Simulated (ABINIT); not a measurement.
# PbI2 (P-3m1): G0W0 in ABINIT against the k mesh

How does the gap of PbI2 (P-3m1) converge in the k mesh?

Program: ABINIT 10.8.3. Level of theory: PBE and many-body steps on it, plane waves. Results are calculated unless marked as measured.

## (1) Starting point

It takes space group P-3m1 (No. 164, trigonal). The conventional cell has a = 4.555 Å, b = 4.555 Å, c = 6.977 Å, α = 90.00°, β = 90.00°, γ = 120.00°. Nearest to Pb lie 6 I at 3.21 Å. I has 3 Pb at 3.21 Å nearest. Farther neighbours and most contacts between anions are not listed.

As a file:

```cif
data_structure
_symmetry_space_group_name_H-M 'P-3m1'
_symmetry_Int_Tables_number 164
_cell_length_a 4.5550
_cell_length_b 4.5550
_cell_length_c 6.9770
_cell_angle_alpha 90.000
_cell_angle_beta 90.000
_cell_angle_gamma 120.000
_cell_volume 125.36
loop_
_atom_site_label
_atom_site_type_symbol
_atom_site_symmetry_multiplicity
_atom_site_Wyckoff_symbol
_atom_site_fract_x
_atom_site_fract_y
_atom_site_fract_z
_atom_site_occupancy
Pb1 Pb 1 a 0.00000 0.00000 0.00000 1
I1 I 2 d 0.33333 0.66667 0.26500 1
```

The cell and positions come from the Crystallography Open Database and are kept as given unless a step says otherwise. Spin-orbit coupling is left out unless a step names it.

## (2) Empty states on the mesh, 3×3×2 mesh, 426 bands

This step: ABINIT 10.8.3; DFT, PBE, plane waves, norm-conserving pseudopotentials.

The sums over transitions need many empty states on a uniform mesh; this step solves for them.

File run.abi:

```
acell 3*1.0 Angstrom
rprim 
  4.554999999978 0.000000000005 0.000000000000
  -2.277499999993 3.944745714217 0.000000000000
  0.000000000000 0.000000000000 6.977000000000
ntypat 2
znucl 82 53
natom 3
typat 1 2 2
xred 
  0.000000000000 0.000000000000 0.000000000000
  0.333333333333 0.666666666667 0.265000000000
  0.666666666667 0.333333333333 0.735000000000
pp_dirpath "pseudos"
pseudos "Pb.upf, I.upf"
ecut 31
ngkpt 3 3 2
nshiftk 1
shiftk 0 0 0
kptopt 1
chksymbreak 0
iscf -2
irdden 1
istwfk *1
nband 426
nbdbuf 38
tolwfr 1e-09
nstep 60
prtvol 0
indata_prefix "in"
outdata_prefix "out"
tmpdata_prefix "tmp"
```

The run is started by

```sh
OMP_NUM_THREADS=1 mpirun -n 4 abinit run.abi > log
```

Numbers of over 12 decimals in the logs are rounded to 6 here.

Output:

```text
.Version 10.8.3 of ABINIT. v10.8.2 released Aug 2026.

 Symmetries : space group P-3 m 1 (#164); Bravais hP (primitive hexag.)
[... echo of the input left out ...]
== DATASET  1 ==================================================================
-   mpi_nproc: 4, omp_nthreads: 1 (-1 if OMP is not activated)

--- !DatasetInfo
iteration_state: {dtset: 1, }
dimensions: {natom: 3, nkpt: 6, mband: 426, nsppol: 1, nspinor: 1, nspden: 1, mpw: 7018, }
cutoff_energies: {ecut:  31.0, pawecutdg:  -1.0, }
[...]
4.38093    4.40790    4.41754    4.41754    4.41997    4.42829    4.43175    4.43176
   4.45761    4.45761    4.45862    4.45878    4.46495    4.47710    4.48480    4.48594
   4.50122    4.51353
 prteigrs : prtvol=0 or 1, do not print more k-points.

== END DATASET(S) ==============================================================
================================================================================

 -outvars: echo values of variables after computation  --------
            nband         426
             nkpt           6
          spgroup         164
 [... the other variables as echoed above ...]

 Calculation completed.
```

It took 8.7 min on 4 MPI ranks of Arm Neoverse V1, shared host; peak memory 0.6 GiB; 35 min of CPU time.

This step gave:

```yaml
gap: 2.221 eV
k_of_the_valence_top: 0, 0, 0.5
k_of_the_conduction_bottom: 0, 0, 0.5
least_direct_gap: 2.221 eV
k_points_computed: 6
lowest_point_of_the_top_converged_band_above_the_valence_top: 113.8875 eV
```

On this mesh the gap is 2.221 eV.

The density comes from a self-consistent run that is not shown.

## (3) Empty states on the mesh, 3×3×1 mesh, 118 bands

run.abi: that of step 2 with these lines changed.

```diff
@@ -16,3 +16,3 @@
 ecut 31
-ngkpt 3 3 2
+ngkpt 3 3 1
 nshiftk 1
@@ -24,4 +24,4 @@
 istwfk *1
-nband 426
-nbdbuf 38
+nband 118
+nbdbuf 10
 tolwfr 1e-09
```

The run is started by

```sh
OMP_NUM_THREADS=1 mpirun -n 3 abinit run.abi > log
```

Output:

```text
.Version 10.8.3 of ABINIT. v10.8.2 released Aug 2026.

 Symmetries : space group P-3 m 1 (#164); Bravais hP (primitive hexag.)
[... echo of the input left out ...]
== DATASET  1 ==================================================================
-   mpi_nproc: 3, omp_nthreads: 1 (-1 if OMP is not activated)

--- !DatasetInfo
iteration_state: {dtset: 1, }
dimensions: {natom: 3, nkpt: 3, mband: 118, nsppol: 1, nspinor: 1, nspden: 1, mpw: 6979, }
cutoff_energies: {ecut:  31.0, pawecutdg:  -1.0, }
[...]
1.49125    1.49125    1.49125    1.51389    1.52936    1.52936    1.56961    1.59765
   1.59765    1.64727    1.64727    1.65718    1.69566    1.70865    1.70865    1.71247
   1.74310    1.74310    1.75527    1.79413    1.79876    1.81153
 prteigrs : prtvol=0 or 1, do not print more k-points.

== END DATASET(S) ==============================================================
================================================================================

 -outvars: echo values of variables after computation  --------
            nband         118
             nkpt           3
          spgroup         164
 [... the other variables as echoed above ...]

 Calculation completed.
```

Wall time 34 s (3 MPI ranks); peak memory 0.28 GiB; 1.7 min of CPU time.

This step gave:

| Property | Result |
| --- | --- |
| gap | 2.780 eV |
| k of the valence top | 0.3333, 0, 0 |
| k of the conduction bottom | 0, 0, 0 |
| least direct gap | 3.170 eV |
| k points computed | 3 |
| lowest point of the top converged band, above the valence top | 44.11 eV |

On this mesh the gap is 2.780 eV.

## (4) Empty states on the mesh, 3×3×4 mesh, 118 bands

run.abi: that of step 3 with these lines changed.

```diff
@@ -16,3 +16,3 @@
 ecut 31
-ngkpt 3 3 1
+ngkpt 3 3 4
 nshiftk 1
```

The run is started by

```sh
OMP_NUM_THREADS=1 mpirun -n 4 abinit run.abi > log
```

Output:

```text
.Version 10.8.3 of ABINIT. v10.8.2 released Aug 2026.

 Symmetries : space group P-3 m 1 (#164); Bravais hP (primitive hexag.)
[... echo of the input left out ...]
== DATASET  1 ==================================================================
-   mpi_nproc: 4, omp_nthreads: 1 (-1 if OMP is not activated)

--- !DatasetInfo
iteration_state: {dtset: 1, }
dimensions: {natom: 3, nkpt: 10, mband: 118, nsppol: 1, nspinor: 1, nspden: 1, mpw: 7018, }
cutoff_energies: {ecut:  31.0, pawecutdg:  -1.0, }
[...]
1.49125    1.49125    1.49125    1.51389    1.52936    1.52936    1.56961    1.59765
   1.59765    1.64727    1.64727    1.65718    1.69566    1.70865    1.70865    1.71247
   1.74310    1.74310    1.75527    1.79413    1.79876    1.81153
 prteigrs : prtvol=0 or 1, do not print more k-points.

== END DATASET(S) ==============================================================
================================================================================

 -outvars: echo values of variables after computation  --------
            nband         118
             nkpt          10
          spgroup         164
 [... the other variables as echoed above ...]

 Calculation completed.
```

Elapsed: 87 s, on 4 MPI ranks; peak memory 0.44 GiB; 5.8 min of CPU time.

Numbers from this step:

* gap: 2.221 eV
* k of the valence top: 0, 0, 0.5
* k of the conduction bottom: 0, 0, 0.5
* least direct gap: 2.221 eV
* k points computed: 10
* lowest point of the top converged band, above the valence top: 42.08 eV

On this mesh the gap is 2.221 eV.

## (5) Empty states on the mesh, 6×6×4 mesh, 118 bands

run.abi: that of step 4 with these lines changed.

```diff
@@ -16,3 +16,3 @@
 ecut 31
-ngkpt 3 3 4
+ngkpt 6 6 4
 nshiftk 1
```

Output:

```text
.Version 10.8.3 of ABINIT. v10.8.2 released Aug 2026.

 Symmetries : space group P-3 m 1 (#164); Bravais hP (primitive hexag.)
[... echo of the input left out ...]
== DATASET  1 ==================================================================
-   mpi_nproc: 4, omp_nthreads: 1 (-1 if OMP is not activated)

--- !DatasetInfo
iteration_state: {dtset: 1, }
dimensions: {natom: 3, nkpt: 24, mband: 118, nsppol: 1, nspinor: 1, nspden: 1, mpw: 7018, }
cutoff_energies: {ecut:  31.0, pawecutdg:  -1.0, }
[...]
1.49125    1.49125    1.49125    1.51389    1.52936    1.52936    1.56961    1.59765
   1.59765    1.64727    1.64727    1.65718    1.69566    1.70865    1.70865    1.71247
   1.74310    1.74310    1.75527    1.79413    1.79876    1.81153
 prteigrs : prtvol=0 or 1, do not print more k-points.

== END DATASET(S) ==============================================================
================================================================================

 -outvars: echo values of variables after computation  --------
            nband         118
             nkpt          24
          spgroup         164
 [... the other variables as echoed above ...]

 Calculation completed.
```

It took 2.9 min on 4 MPI ranks; peak memory 0.62 GiB.

Numbers from this step:

| Quantity | Value |
| --- | --- |
| gap | 2.221 eV |
| k of the valence top | 0, 0, 0.5 |
| k of the conduction bottom | 0, 0, 0.5 |
| least direct gap | 2.221 eV |
| k points computed | 24 |
| lowest point of the top converged band, above the valence top | 42.08 eV |

On this mesh the gap is 2.221 eV.

## (6) Screening, 3×3×1 mesh, 108 bands, screening to 130.6 eV

The RPA dielectric matrix is built and inverted for each q.

This step: RPA screening on PBE, plane waves, norm-conserving pseudopotentials.

run.abi: that of step 5 with these lines changed.

```diff
@@ -16,3 +16,3 @@
 ecut 31
-ngkpt 6 6 4
+ngkpt 3 3 1
 nshiftk 1
@@ -21,10 +21,11 @@
 chksymbreak 0
-iscf -2
-irdden 1
 istwfk *1
-nband 118
-nbdbuf 10
-tolwfr 1e-09
-nstep 60
-prtvol 0
+occopt 1
+irdwfk 1
+optdriver 3
+nband 108
+ecuteps 4.8
+inclvkb 2
+awtr 1
+symchi 1
 indata_prefix "in"
```

Output:

```text
.Version 10.8.3 of ABINIT. v10.8.2 released Aug 2026.

 Symmetries : space group P-3 m 1 (#164); Bravais hP (primitive hexag.)
[... echo of the input left out ...]
== DATASET  1 ==================================================================
-   mpi_nproc: 4, omp_nthreads: 1 (-1 if OMP is not activated)

--- !DatasetInfo
iteration_state: {dtset: 1, }
dimensions: {natom: 3, nkpt: 3, mband: 108, nsppol: 1, nspinor: 1, nspden: 1, mpw: 6979, }
cutoff_energies: {ecut:  31.0, pawecutdg:  -1.0, }
electrons: {nelect:   2.80000000E+01, charge:   0.00000000E+00, occopt:   1.00000000E+00, tsmear:   1.00000000E-02, }

 SCREENING: Calculation of the susceptibility and dielectric matrices

 Based on a program developped by R.W. Godby, V. Olevano, G. Onida, and L. Reining.
 Incorporated in ABINIT by V. Olevano, G.-M. Rignanese, and M. Torrent.
.Using double precision arithmetic ; gwpc =  8

[... cell and pseudopotentials left out ...]
--------------------------------------------------------------------------------

 ==== K-mesh for the wavefunctions ====
 Number of points in the irreducible wedge :     3
[... list of points left out ...]
 Together with 12 symmetry operations and time-reversal symmetry
 yields     9 points in the full Brillouin Zone.

 ==== Q-mesh for the screening function ====
 Number of points in the irreducible wedge :     3
[... list of points left out ...]
 Together with 12 symmetry operations and time-reversal symmetry
 yields     9 points in the full Brillouin Zone.

 setmesh: FFT mesh size selected  =    25x   25x   45
          total number of points  =        28125

 vcoul_init : cutoff-mode = AUXILIARY_FUNCTION
 q-points for optical limit:   1
     1)      0.000010    0.000020    0.000030

- screening: taking advantage of time-reversal symmetry
- Maximum band index for partially occupied states nbvw = 14
- Remaining bands to be divided among processors   nbcw = 94
- Number of bands treated by each node ~23

 Number of electrons calculated from density =   28.0000; Expected =   28.0000
 average of density, n =  0.033097
 r_s =    1.9322
 omega_plasma =   17.5488 [eV]

 calculating chi0 at frequencies [eV] :
  1    0.000000E+00    0.000000E+00
  2    0.000000E+00    1.754883E+01

--------------------------------------------------------------------------------
  q-point number  1        q = ( 0.000000, 0.000000, 0.000000) [r.l.u.]
--------------------------------------------------------------------------------
[... chi0 elements left out ...]
 For q-point:  0.000010 0.000020 0.000030
  dielectric constant =   6.1420
  dielectric constant without local fields =   7.6588

  Average fulfillment of the sum rule on Im[epsilon] for q-point    1 :     82.78  [%]
[... wings left out ...]
  q-point number  2        q = ( 0.333333, 0.000000, 0.000000) [r.l.u.]
--------------------------------------------------------------------------------
[... chi0 elements left out ...]
  Average fulfillment of the sum rule on Im[epsilon] for q-point    2 :     91.96  [%]

 [... 1 further q-points ...]
```

Elapsed: 11 s, on 4 MPI ranks; peak memory 0.63 GiB; 44 s of CPU time.

Numbers from this step:

| Item | Value |
| --- | --- |
| ε∞ with local fields, on this mesh, along the program's q direction | 6.142 |
| the same without local fields | 7.659 |
| plasma frequency | 17.55 eV |
| plane waves in the screening matrix | 439 |

Local fields lower ε∞ by 20 %. On a Γ-centred mesh this coarse the value itself is usually too large, while a short band sum pulls it down.

## (7) 3×3×1

This step: G0W0 on PBE, plane waves, norm-conserving pseudopotentials.

run.abi: that of step 6 with these lines changed.

```diff
@@ -24,8 +24,17 @@
 irdwfk 1
-optdriver 3
+optdriver 4
 nband 108
+gwcalctyp 0
+ecutsigx 31
+symsigma 1
+nkptgw 2
+kptgw 
+  0.3333333333 0.0000000000 0.0000000000
+  0.0000000000 0.0000000000 0.0000000000
+bdgw 
+  13 16
+  12 17
 ecuteps 4.8
-inclvkb 2
-awtr 1
-symchi 1
+irdscr 1
+ppmodel 1
 indata_prefix "in"
```

Output:

```text
.Version 10.8.3 of ABINIT. v10.8.2 released Aug 2026.

 Symmetries : space group P-3 m 1 (#164); Bravais hP (primitive hexag.)
[... echo of the input left out ...]
== DATASET  1 ==================================================================
-   mpi_nproc: 4, omp_nthreads: 1 (-1 if OMP is not activated)

--- !DatasetInfo
iteration_state: {dtset: 1, }
dimensions: {natom: 3, nkpt: 3, mband: 108, nsppol: 1, nspinor: 1, nspden: 1, mpw: 6979, }
cutoff_energies: {ecut:  31.0, pawecutdg:  -1.0, }
electrons: {nelect:   2.80000000E+01, charge:   0.00000000E+00, occopt:   1.00000000E+00, tsmear:   1.00000000E-02, }

 SIGMA: Calculation of the GW corrections

 Based on a program developped by R.W. Godby, V. Olevano, G. Onida, and L. Reining.
 Incorporated in ABINIT by V. Olevano, G.-M. Rignanese, and M. Torrent.
.Using double precision arithmetic ; gwpc =  8

[... cell and pseudopotentials left out ...]
--------------------------------------------------------------------------------

 ==== K-mesh for the wavefunctions ====
 Number of points in the irreducible wedge :     3
[... list of points left out ...]
 Together with 12 symmetry operations and time-reversal symmetry
 yields     9 points in the full Brillouin Zone.

 ==== Q-mesh for screening function ====
 Number of points in the irreducible wedge :     3
[... list of points left out ...]
 Together with 12 symmetry operations and time-reversal symmetry
 yields     9 points in the full Brillouin Zone.

 vcoul_init : cutoff-mode = AUXILIARY_FUNCTION
 q-points for optical limit:   1
     1)      0.000010    0.000020    0.000030
 setmesh: FFT mesh size selected  =    40x   40x   72
          total number of points  =       115200

 Number of electrons calculated from density =   28.0000; Expected =   28.0000
 average of density, n =  0.033097
 r_s =    1.9322
 omega_plasma =   17.5488 [eV]

 === KS Band Gaps ===
  >>>> For spin  1
   Minimum direct gap =   3.1698 [eV], located at k-point      :   0.0000  0.0000  0.0000
   Fundamental gap    =   2.7806 [eV], Top of valence bands at :   0.3333  0.0000  0.0000
                                       Bottom of conduction at :   0.0000  0.0000  0.0000
 SIGMA fundamental parameters:
 PLASMON POLE MODEL  1
 number of plane-waves for SigmaX                 6957
 number of plane-waves for SigmaC and W            439
 number of plane-waves for wavefunctions          6957
 number of bands                                   108
 number of independent spin polarizations            1
 number of spinorial components                      1
 number of k-points in IBZ                           3
 number of q-points in IBZ                           3
 number of symmetry operations                      12
 number of k-points in BZ                            9
 number of q-points in BZ                            9
 number of frequencies for dSigma/dE                 9
 frequency step for dSigma/dE [eV]                0.25
 number of omega for Sigma on real axis              0
 max omega for Sigma on real axis  [eV]           0.00
 zcut for avoiding poles [eV]                     0.10

 EPSILON^-1 parameters (SCR file):
 dimension of the eps^-1 matrix on file            439
 dimension of the eps^-1 matrix used               439
 number of plane-waves for wavefunctions          6957
 number of bands                                   108
 number of q-points in IBZ                           3
 number of frequencies                               2
 number of real frequencies                          1
 number of imag frequencies                          1

 matrix elements of self-energy operator (all in [eV])

 Perturbative Calculation

--- !SelfEnergy_ee
iteration_state: {dtset: 1, }
kpoint     : [   0.333,    0.000,    0.000, ]
spin       : 1
KS_gap     :    3.196
QP_gap     :    3.820
Delta_QP_KS:    0.625
data: !SigmaeeData |
     Band     E0 <VxcDFT>   SigX SigC(E0)      Z dSigC/dE  Sig(E)    E-E0       E
       13   0.553 -11.437 -14.015   2.137   0.777  -0.287 -11.779  -0.342   0.211
       14   0.982 -11.581 -13.775   1.738   0.782  -0.278 -11.937  -0.356   0.626
       15   4.177  -9.333  -6.112  -2.886   0.803  -0.245  -9.064   0.269   4.446
       16   4.988 -10.251  -7.088  -2.769   0.798  -0.252  -9.936   0.315   5.303

--- !SelfEnergy_ee
iteration_state: {dtset: 1, }
kpoint     : [   0.000,    0.000,    0.000, ]
spin       : 1
KS_gap     :    3.170
QP_gap     :    3.784
Delta_QP_KS:    0.615
data: !SigmaeeData |
     Band     E0 <VxcDFT>   SigX SigC(E0)      Z dSigC/dE  Sig(E)    E-E0       E
       12   0.365 -11.326 -13.925   2.130   0.776  -0.288 -11.690  -0.364   0.001
       13   0.365 -11.326 -13.925   2.130   0.776  -0.288 -11.690  -0.364   0.001
       14   0.593 -11.411 -14.118   2.208   0.773  -0.294 -11.797  -0.386   0.207
       15   3.762  -9.088  -5.945  -2.858   0.804  -0.244  -8.859   0.229   3.991
       16   4.664 -10.192  -7.134  -2.728   0.799  -0.251  -9.928   0.263   4.927
       17   4.664 -10.192  -7.134  -2.728   0.799  -0.251  -9.928   0.263   4.927

== END DATASET(S) ==============================================================
================================================================================

 -outvars: echo values of variables after computation  --------
           etotal      0.0000000000E+00
            nband         108
             nkpt           3
          spgroup         164
 [... the other variables as echoed above ...]

 Calculation completed.
```

Run time: 14 s. Hardware: 4 MPI ranks; peak memory 0.73 GiB.

This step gave:

```
G0W0 gap on the points computed              : 3.365 eV
starting gap on the mesh                     : 2.780 eV
k of the valence top                         : 0.3333, 0, 0
k of the conduction bottom                   : 0, 0, 0
Z at the valence top                         : 0.782
Z at the conduction bottom                   : 0.804
least direct G0W0 gap on the computed points : 3.784 eV
```

(Continued in part 2 of 2.)

[Paths, hosts, dates, memory and timing lines, banners, echoed tables and standing remarks are left out of the program output.]

[Logs are printed without paths, hosts, clocks, repeated set-up lines and the standing remarks that a program may print on its own settings, such as how far it seeks lower states.]

[Runs of the session that timed out or met a known fault of the program may be left out.]

[Hosts, paths, dates, database ids (printed as entryN), source tags and the programs' standing remarks are cut or masked in the printed files.]

[G0W0 gaps are taken among the corrected bands and points alone; a level outside them can change the order at an edge.]

[Where the unnamed code stands beside ABINIT at settings called matched, ABINIT's density can come from a denser mesh and the files from another edition; pairs whose starting gaps differed by over 0.03 eV were left out, so agreement reads better than it is.]
